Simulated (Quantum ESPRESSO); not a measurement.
# Bands by layer and vacuum level of the (311) face of fcc Al (9-atom slab), part 7 of 9

Wanted: the bands by layer, the work function or ionisation potential, and valence spectra of the (311) face of fcc Al (9-atom slab).

Quantum ESPRESSO 7.5; DFT, PBEsol, plane waves, ultrasoft GBRV pseudopotentials, scalar-relativistic.

So far, work function, upper face (eV): step 5 (planar potential and vacuum level) 4.36.

### Step 9. Maps in the surface zone

The bands are solved at chosen points on the fixed potential, and their plane-wave coefficients give each state's share by layer.

Contents of bands.in:

```
&control
  calculation = 'bands'
  prefix = 'pes'
  outdir = './tmp'
  pseudo_dir = './pp'
  verbosity = 'high'
/
&system
  ibrav = 0
  nat = 9
  ntyp = 1
  ecutwfc = 40.0
  ecutrho = 200.0
  occupations = 'smearing'
  nbnd = 23
  smearing = 'fd'
  degauss = 0.00367
/
&electrons
  conv_thr = 9e-09
  mixing_beta = 0.3
  electron_maxstep = 120
  mixing_mode = 'local-TF'
  diago_full_acc = .true.
/
ATOMIC_SPECIES
Al 26.9815 al_pbesol_v1.uspp.F.UPF
CELL_PARAMETERS angstrom
 2.863506460 0.000000000 0.000000000
 -4.295259700 4.748587130 0.000000000
 0.000000000 0.000000000 25.768024610
ATOMIC_POSITIONS crystal
Al 0.637243520 0.758162350 0.687110760
Al 0.454201050 0.302800700 0.644564870
Al 0.272228070 0.848152050 0.593479260
Al 0.090909090 0.393939390 0.547384430
Al 0.909090910 0.939393940 0.500000000
Al 0.727272730 0.484848480 0.452615570
Al 0.545948820 0.030632550 0.406520710
Al 0.363981570 0.575987710 0.355435160
Al 0.180941950 0.120627960 0.312889340
K_POINTS crystal
81
 0.16417060 -0.13232180 0.00000000 1
 0.26864930 -0.28903980 0.00000000 1
 0.37312800 -0.44575780 0.00000000 1
 0.47760660 0.39752420 0.00000000 1
 -0.41791470 0.24080610 0.00000000 1
 -0.31343600 0.08408810 0.00000000 1
 ! [... 73 more points ...]
 -0.10447870 0.15671800 0.00000000 1
 0.00000000 0.00000000 0.00000000 1
```

Command:

```
OMP_NUM_THREADS=1 mpirun -n 8 pw.x -nk 8 -in bands.in > bands.out
```

The program printed:

```text
[banner, memory and clock lines left out]
Program PWSCF v.7.5 starts

          URL

     Atomic positions and unit cell read from directory:
     ./tmp/pes.save/

     Message from routine setup:
     using ibrav=0 with symmetry is DISCOURAGED, use correct ibrav instead

     G-vector sticks info

     bravais-lattice index     =            0
     lattice parameter (alat)  =       5.4112  a.u.
     unit-cell volume          =    2364.5054 (a.u.)^3
     number of atoms/cell      =            9
     number of atomic types    =            1
     number of electrons       =        27.00
     number of Kohn-Sham states=           23
     kinetic-energy cutoff     =      40.0000  Ry
     charge density cutoff     =     200.0000  Ry
     Exchange-correlation= SLA  PW   PSX  PSC
                           (   1   4  10   8   0   0   0)

     celldm(1)=   5.411243  celldm(2)=   0.000000  celldm(3)=   0.000000
     celldm(4)=   0.000000  celldm(5)=   0.000000  celldm(6)=   0.000000

     crystal axes: (cart. coord. in units of alat)
               a(1) = (   1.000000   0.000000   0.000000 )
               a(2) = (  -1.500000   1.658312   0.000000 )
               a(3) = (   0.000000   0.000000   8.998766 )

     reciprocal axes: (cart. coord. in units 2 pi/alat)
               b(1) = (  1.000000  0.904534 -0.000000 )
               b(2) = (  0.000000  0.603023  0.000000 )
               b(3) = (  0.000000 -0.000000  0.111126 )

     PseudoPot. # 1 for Al read from file:
     ./pp/al_pbesol_v1.uspp.F.UPF
     Pseudo is Ultrasoft + core correction, Zval =  3.0
     Generated by new atomic code, or converted to UPF format
     Using radial grid of  893 points,  3 beta functions with:
                l(1) =   0
                l(2) =   1
                l(3) =   2
     Q(r) pseudized with  8 coefficients,  rinner =    0.900   0.900   0.900
                                                       0.900   0.900

     atomic species   valence    mass     pseudopotential
     Al                3.00    26.98150     Al( 1.00)

      2 Sym. Ops. (no inversion) found

                                    s                        frac. trans.

      isym =  1     identity

 cryst.   s( 1) = (     1          0          0      )
                  (     0          1          0      )
                  (     0          0          1      )

 cart.    s( 1) = (  1.0000000  0.0000000  0.0000000 )
                  (  0.0000000  1.0000000  0.0000000 )
                  (  0.0000000  0.0000000  1.0000000 )

      isym =  2     inv. 180 deg rotation - cart. axis [1,0,0]

 cryst.   s( 2) = (    -1          0          0      )
                  (     3          1          0      )
                  (     0          0          1      )

 cart.    s( 2) = ( -1.0000000 -0.0000000  0.0000000 )
                  (  0.0000000  1.0000000  0.0000000 )
                  (  0.0000000  0.0000000  1.0000000 )

   Cartesian axes

     site n.     atom                  positions (alat units)
         1        Al     tau(   1) = (  -0.5000000   1.2572697   6.1831490  )
         2        Al     tau(   2) = (  -0.0000000   0.5021380   5.8002884  )
         3        Al     tau(   3) = (  -1.0000000   1.4065007   5.3405810  )
         4        Al     tau(   4) = (  -0.5000000   0.6532744   4.9257844  )
         5        Al     tau(   5) = (  -0.5000000   1.5578082   4.4993830  )
         6        Al     tau(   6) = (   0.0000000   0.8040301   4.0729816  )
         7        Al     tau(   7) = (   0.5000000   0.0507983   3.6581847  )
         8        Al     tau(   8) = (  -0.5000000   0.9551673   3.1984778  )
         9        Al     tau(   9) = (   0.0000000   0.2000388   2.8156180  )

   Crystallographic axes

     site n.     atom                  positions (cryst. coord.)
         1        Al     tau(   1) = (  0.6372435  0.7581624  0.6871108  )
         2        Al     tau(   2) = (  0.4542011  0.3028007  0.6445649  )
         3        Al     tau(   3) = (  0.2722281  0.8481521  0.5934793  )
         4        Al     tau(   4) = (  0.0909091  0.3939394  0.5473844  )
         5        Al     tau(   5) = (  0.9090909  0.9393939  0.5000000  )
         6        Al     tau(   6) = (  0.7272727  0.4848485  0.4526156  )
         7        Al     tau(   7) = (  0.5459488  0.0306326  0.4065207  )
         8        Al     tau(   8) = (  0.3639816  0.5759877  0.3554352  )
         9        Al     tau(   9) = (  0.1809420  0.1206280  0.3128893  )

     number of k points=    81  Fermi-Dirac smearing, width (Ry)=  0.0037
                       cart. coord. in units 2pi/alat
        k(    1) = (   0.1641706   0.0687049   0.0000000), wk =   0.0246914
        k(    2) = (   0.2686493   0.0687049   0.0000000), wk =   0.0246914
        k(    3) = (   0.3731280   0.0687049   0.0000000), wk =   0.0246914
        k(    4) = (   0.4776066   0.6717277   0.0000000), wk =   0.0246914
        k(    5) = (  -0.4179147  -0.2328066   0.0000000), wk =   0.0246914
        k(    6) = (  -0.3134360  -0.2328066   0.0000000), wk =   0.0246914
        k(    7) = (  -0.2089573  -0.2328065   0.0000000), wk =   0.0246914
        k(    8) = (  -0.1044787  -0.2328066   0.0000000), wk =   0.0246914
        k(    9) = (   0.0000000  -0.2328066   0.0000000), wk =   0.0246914
        k(   10) = (   0.1641706   0.1731835   0.0000000), wk =   0.0246914
        k(   11) = (   0.2686493   0.1731835   0.0000000), wk =   0.0246914
        k(   12) = (   0.3731280   0.1731836   0.0000000), wk =   0.0246914
        k(   13) = (   0.4776066   0.1731835   0.0000000), wk =   0.0246914
        k(   14) = (  -0.4179147  -0.1283279   0.0000000), wk =   0.0246914
        k(   15) = (  -0.3134360  -0.1283278   0.0000000), wk =   0.0246914
        k(   16) = (  -0.2089573  -0.1283278   0.0000000), wk =   0.0246914
[...]
cryst. coord.
[...]
k(   74) = (   0.2686493   0.0970261   0.0000000), wk =   0.0246914
        k(   75) = (   0.3731280  -0.0596920   0.0000000), wk =   0.0246914
        k(   76) = (   0.4776066  -0.2164100   0.0000000), wk =   0.0246914
        k(   77) = (  -0.4179147  -0.3731280   0.0000000), wk =   0.0246914
        k(   78) = (  -0.3134360   0.4701540   0.0000000), wk =   0.0246914
        k(   79) = (  -0.2089573   0.3134360   0.0000000), wk =   0.0246914
        k(   80) = (  -0.1044787   0.1567180   0.0000000), wk =   0.0246914
        k(   81) = (   0.0000000   0.0000000   0.0000000), wk =   0.0246914

     Dense  grid:   112915 G-vectors     FFT dimensions: (  25,  60, 225)

     Smooth grid:    80763 G-vectors     FFT dimensions: (  24,  50, 200)

     Dynamical RAM for                 wfc:       3.54 MB

[...]
-0.8864  -0.6433  -0.2025   0.0929   0.3748   1.0977   1.1987   1.5355
     1.8271   2.2527   2.4418   2.8793   2.9568   3.5869   3.9783

          k = 0.3731 0.0687 0.0000 ( 10093 PWs)   bands (ev):

    -7.3705  -6.5388  -5.3116  -3.6505  -2.5068  -2.1359  -1.8677  -1.5666
    -1.2751  -0.9255  -0.3893  -0.2236   0.3169   0.4878   0.5014   1.1010
     1.3552   1.5129   1.9852   2.3231   2.5517   2.9735   3.5231

          k = 0.4776 0.6717 0.0000 ( 10044 PWs)   bands (ev):

    -5.8017  -4.9783  -4.1694  -3.7602  -3.3701  -2.7503  -2.3193  -2.0807
    -1.8829  -1.2204  -0.7792  -0.2914  -0.1728   0.2033   0.8227   1.1529
     1.7032   1.9318   2.2605   2.6794   2.9014   2.9628   3.6972

          k =-0.4179-0.2328 0.0000 ( 10030 PWs)   bands (ev):

    -5.8766  -5.0700  -4.4183  -3.9567  -3.8658  -3.5058  -3.0534  -2.6214
    -1.9707  -1.8308  -0.9449  -0.2414   0.1225   0.9539   1.2892   1.6327
     1.8671   2.1692   2.8723   3.1688   3.7551   4.0758   4.5263

          k =-0.3134-0.2328 0.0000 ( 10086 PWs)   bands (ev):

    -7.2237  -6.4097  -5.7463  -5.2745  -4.8254  -3.9251  -3.2494  -2.2117
    -1.6130  -1.1658  -0.7831  -0.1085   0.3694   0.6860   1.7752   1.9460
     3.3288   3.4202   3.6041   3.9664   4.2666   4.3454   4.9354

          k =-0.2090-0.2328 0.0000 ( 10111 PWs)   bands (ev):

    -8.1939  -7.3755  -6.7057  -6.2326  -5.7798  -4.8725  -4.1946  -3.1439
    -2.0948  -1.0522  -0.2296   0.8899   0.9831   1.7198   2.4306   2.6664
     3.1665   3.2994   3.9569   4.5717   4.6846   5.0838   5.6486

          k =-0.1045-0.2328 0.0000 ( 10119 PWs)   bands (ev):

    -8.7791  -7.9581  -7.2849  -6.8110  -6.3564  -5.4453  -4.7667  -3.7126
    -2.6546  -1.6106  -0.7797   0.3577   1.9172   2.3307   2.6995   3.1032
     3.7718   4.1111   4.4199   4.8375   5.2143   5.6853   5.7283

          k = 0.0000-0.2328 0.0000 ( 10114 PWs)   bands (ev):

[...]
3.9067   4.1371   4.9067   5.5044   5.7472   6.1635   6.2623

          k = 0.1642 0.1732 0.0000 ( 10125 PWs)   bands (ev):

[...]
3.0180   3.1453   3.5717   4.3737   4.6567   4.9650   5.3395

          k = 0.2686 0.1732 0.0000 ( 10097 PWs)   bands (ev):

[...]
2.7748   3.1630   3.3281   3.4594   3.7332   4.0248   4.3097

          k = 0.3731 0.1732 0.0000 ( 10065 PWs)   bands (ev):

[...]
1.9466   2.6285   2.7557   2.9089   3.3474   3.9354   4.3618

          k = 0.4776 0.1732 0.0000 ( 10038 PWs)   bands (ev):

[...]
1.4249   2.2076   2.5820   2.8010   3.3608   3.9818   4.3270

          k =-0.4179-0.1283 0.0000 ( 10058 PWs)   bands (ev):

[...]
1.5135   1.9260   2.5875   2.8079   3.0914   3.4814   3.5210

          k =-0.3134-0.1283 0.0000 ( 10102 PWs)   bands (ev):

[...]
2.0110   2.1640   2.5201   2.6202   3.3587   3.4954   3.9245

          k =-0.2090-0.1283 0.0000 ( 10129 PWs)   bands (ev):

[...]
2.6459   3.0090   3.3115   3.4998   4.2026   4.3355   4.9778

          k =-0.1045-0.1283 0.0000 ( 10163 PWs)   bands (ev):

[...]
k = 0.0000-0.1283 0.0000 ( 10150 PWs)   bands (ev):

[...]
k = 0.1642 0.2777 0.0000 ( 10093 PWs)   bands (ev):

[...]
k = 0.2686 0.2777 0.0000 ( 10096 PWs)   bands (ev):

[...]
k = 0.3731 0.2777 0.0000 ( 10051 PWs)   bands (ev):

[...]
k = 0.4776 0.2777 0.0000 ( 10018 PWs)   bands (ev):

[...]
k =-0.4179-0.6269 0.0000 ( 10080 PWs)   bands (ev):

[...]
k =-0.3134-0.0238 0.0000 ( 10116 PWs)   bands (ev):

[...]
k =-0.2090-0.0238 0.0000 ( 10138 PWs)   bands (ev):

[...]
k =-0.1045-0.0238 0.0000 ( 10144 PWs)   bands (ev):

[...]
k = 0.0000-0.0238 0.0000 ( 10168 PWs)   bands (ev):

[...]
k = 0.1642 0.3821 0.0000 ( 10110 PWs)   bands (ev):

[...]
k = 0.2686 0.3821 0.0000 ( 10098 PWs)   bands (ev):

[...]
k = 0.3731 0.3821 0.0000 ( 10057 PWs)   bands (ev):

[...]
k = 0.4776 0.3821 0.0000 ( 10039 PWs)   bands (ev):

[...]
k =-0.4179-0.5224 0.0000 ( 10069 PWs)   bands (ev):

[...]
k =-0.3134-0.5224 0.0000 ( 10097 PWs)   bands (ev):

[...]
k =-0.2090 0.0806 0.0000 ( 10136 PWs)   bands (ev):

[...]
k =-0.1045 0.0806 0.0000 ( 10164 PWs)   bands (ev):

[...]
k = 0.1642-0.1164 0.0000 ( 10144 PWs)   bands (ev):

[...]
k =-0.4179-0.4179 0.0000 ( 10046 PWs)   bands (ev):

[...]
k =-0.3134-0.4179 0.0000 ( 10063 PWs)   bands (ev):

[...]
k =-0.1045 0.1851 0.0000 ( 10143 PWs)   bands (ev):

[...]
k = 0.1642-0.0119 0.0000 ( 10157 PWs)   bands (ev):

[...]
k = 0.2686-0.0119 0.0000 ( 10113 PWs)   bands (ev):

[...]
k =-0.1045-0.2090 0.0000 ( 10114 PWs)   bands (ev):

[...]
k = 0.0000-0.2090 0.0000 ( 10140 PWs)   bands (ev):

[...]
k = 0.2686 0.1970 0.0000 ( 10076 PWs)   bands (ev):

[...]
k = 0.3731 0.1970 0.0000 ( 10069 PWs)   bands (ev):

[...]
k = 0.4776 0.1970 0.0000 ( 10042 PWs)   bands (ev):

[...]
k =-0.4179-0.1045 0.0000 ( 10067 PWs)   bands (ev):

[...]
k =-0.3134-0.1045 0.0000 ( 10115 PWs)   bands (ev):

[...]
k =-0.2090-0.1045 0.0000 ( 10129 PWs)   bands (ev):

[...]
k =-0.1045-0.1045 0.0000 ( 10155 PWs)   bands (ev):

[...]
k = 0.0000-0.1045 0.0000 ( 10144 PWs)   bands (ev):

[...]
k = 0.1642 0.3015 0.0000 ( 10106 PWs)   bands (ev):

[...]
k = 0.2686 0.3015 0.0000 ( 10112 PWs)   bands (ev):

[...]
3.1029   3.4594   4.6678   5.3300   5.5492   5.6303   5.6528

          k = 0.3731 0.3015 0.0000 ( 10060 PWs)   bands (ev):

[...]
2.5531   3.1821   3.4799   3.9494   4.2381   4.3298   4.3318

          k = 0.4776 0.3015 0.0000 ( 10015 PWs)   bands (ev):

[...]
1.5831   2.2198   2.2470   2.4452   2.8729   3.1474   3.6570

          k =-0.4179-0.6030 0.0000 ( 10073 PWs)   bands (ev):

[...]
1.1442   1.5156   1.7885   1.9350   2.8521   3.1391   3.2206

          k =-0.3134-0.0000 0.0000 ( 10115 PWs)   bands (ev):

    -8.1834  -7.3475  -6.1126  -4.4362  -2.4445  -1.9505  -1.8194  -1.1551
    -1.0233  -0.6038  -0.4450  -0.0745   0.3223   0.5129   0.7776   0.9936
     1.6385   1.7205   1.8919   2.1260   2.3521   3.3324   3.6661

          k =-0.2090 0.0000 0.0000 ( 10137 PWs)   bands (ev):

    -9.1600  -8.3200  -7.0784  -5.3931  -3.3861  -2.8521  -2.7125  -1.9650
    -1.8793  -1.4556  -0.8218  -0.4250   0.6795   0.7466   1.1250   2.3823
     2.4063   2.8506   3.2023   3.2544   3.6420   4.0963   4.3436

          k =-0.1045-0.0000 0.0000 ( 10155 PWs)   bands (ev):

    -9.7488  -8.9063  -7.6609  -5.9708  -3.9572  -3.4036  -3.2707  -2.5111
    -2.4315  -2.0145  -1.3436  -0.9673   0.1258   0.2765   0.6458   2.0428
     2.5368   3.2715   4.4679   4.6192   4.8614   5.4398   5.5055

          k = 0.0000 0.0000 0.0000 ( 10165 PWs)   bands (ev):

    -9.9455  -9.1022  -7.8556  -6.1639  -4.1483  -3.5884  -3.4588  -2.6960
    -2.6174  -2.2022  -1.5237  -1.1509  -0.0602   0.1023   0.4700   1.8703
     2.3866   3.1128   4.2984   4.5058   4.7169   5.2657   5.3710

     XML data file, pseudopotentials, collected wavefunctions

                                        0.00s GPU  (     683 calls)
```

Run time: 52 s. Hardware: 8 MPI ranks of Arm Neoverse V2, shared host; 7 min of CPU time.

A(k, E = +0.00 eV), top over kx and ky. Zero: Fermi level; centre [0, 0, 0]; axes [1, 0, 0], [0, 1, 0].

Values in eV⁻¹, 12 rows by 16 columns, each cell a mean:
```
0.51 0.35 0.89 1.08 0.51 0.69 0.83 0.11 0.11 0.83 0.69 0.51 1.08 0.89 0.35 0.51
0.58 0.28 0.95 1.26 1.42 0.81 0.74 0.49 0.49 0.74 0.81 1.42 1.26 0.95 0.28 0.58
0.34 0.32 0.98 1.12 1.44 1.48 0.81 0.33 0.33 0.81 1.48 1.44 1.12 0.98 0.32 0.34
0.61 1.12 1.90 0.58 0.93 1.13 0.35 0.25 0.25 0.35 1.13 0.93 0.58 1.90 1.12 0.61
0.99 0.63 1.02 0.73 0.66 0.64 0.36 0.08 0.08 0.36 0.64 0.66 0.73 1.02 0.63 0.99
0.45 0.24 0.80 0.81 0.87 0.68 0.50 0.30 0.30 0.50 0.68 0.87 0.81 0.80 0.24 0.45
0.45 0.24 0.80 0.81 0.87 0.68 0.50 0.30 0.30 0.50 0.68 0.87 0.81 0.80 0.24 0.45
0.99 0.63 1.02 0.73 0.66 0.64 0.36 0.08 0.08 0.36 0.64 0.66 0.73 1.02 0.63 0.99
0.61 1.12 1.90 0.58 0.93 1.13 0.35 0.25 0.25 0.35 1.13 0.93 0.58 1.90 1.12 0.61
0.34 0.32 0.98 1.12 1.44 1.48 0.81 0.33 0.33 0.81 1.48 1.44 1.12 0.98 0.32 0.34
0.58 0.28 0.95 1.26 1.42 0.81 0.74 0.49 0.49 0.74 0.81 1.42 1.26 0.95 0.28 0.58
0.51 0.35 0.89 1.08 0.51 0.69 0.83 0.11 0.11 0.83 0.69 0.51 1.08 0.89 0.35 0.51
```
Columns: kx (Å⁻¹) from -1.83 to 1.83; rows upwards: ky (Å⁻¹) from -1.83 to 1.83.

A(k, E = -0.50 eV), top over kx and ky. Zero: Fermi level; centre [0, 0, 0]; axes [1, 0, 0], [0, 1, 0].

Ten even steps from '_' (0.07 eV⁻¹) to '@' (2.37 eV⁻¹):
```
==++%%..__++__**__**__++__..%%++==
__**__--::__::++--++::__::--__**__
::%%..__--==::..__..::==--__..%%::
__%%__@@--..__::==::__..--@@__%%__
@@....==__..__..**..__..__==....@@
%%__==..--++__________++--..==__%%
==..::..__--__::--::__--__..::..==
__@@__**..++##__..__##++..**__@@__
==**____++##__==::==__##++____**==
__@@__**..++##__..__##++..**__@@__
==..::..__--__::--::__--__..::..==
%%__==..--++__________++--..==__%%
@@....==__..__..**..__..__==....@@
__%%__@@--..__::==::__..--@@__%%__
::%%..__--==::..__..::==--__..%%::
__**__--::__::++--++::__::--__**__
==++%%..__++__**__**__++__..%%++==
```
Columns: kx (Å⁻¹) from -1.83 to 1.83; rows upwards: ky (Å⁻¹) from -1.83 to 1.83.

Levels are drawn here with a half width of 0.08 eV, so heights of A(k,E) don't compare between steps with other widths.

In the map at +0.00 eV the intensity peaks 1.65 Å⁻¹ from the map's centre (the map runs past the first zone), and 33 % of the points pass 30 % of that peak; the grid step of 0.23 Å⁻¹ is coarse against sharp contours.

(Part 7 of 9 ends here.)

[Logs are printed without paths, hosts, clocks, repeated set-up lines and the standing remarks that a program may print on its own settings, such as how far it seeks lower states.]

[Hosts, paths, dates, database ids (printed as entryN), source tags and the programs' standing remarks are cut or masked in the printed files.]

[Maps of the electrostatic potential energy from the unnamed code leave out the sawtooth potential of an applied field or a dipole correction, so their vacuum need not be flat; work functions include it.]
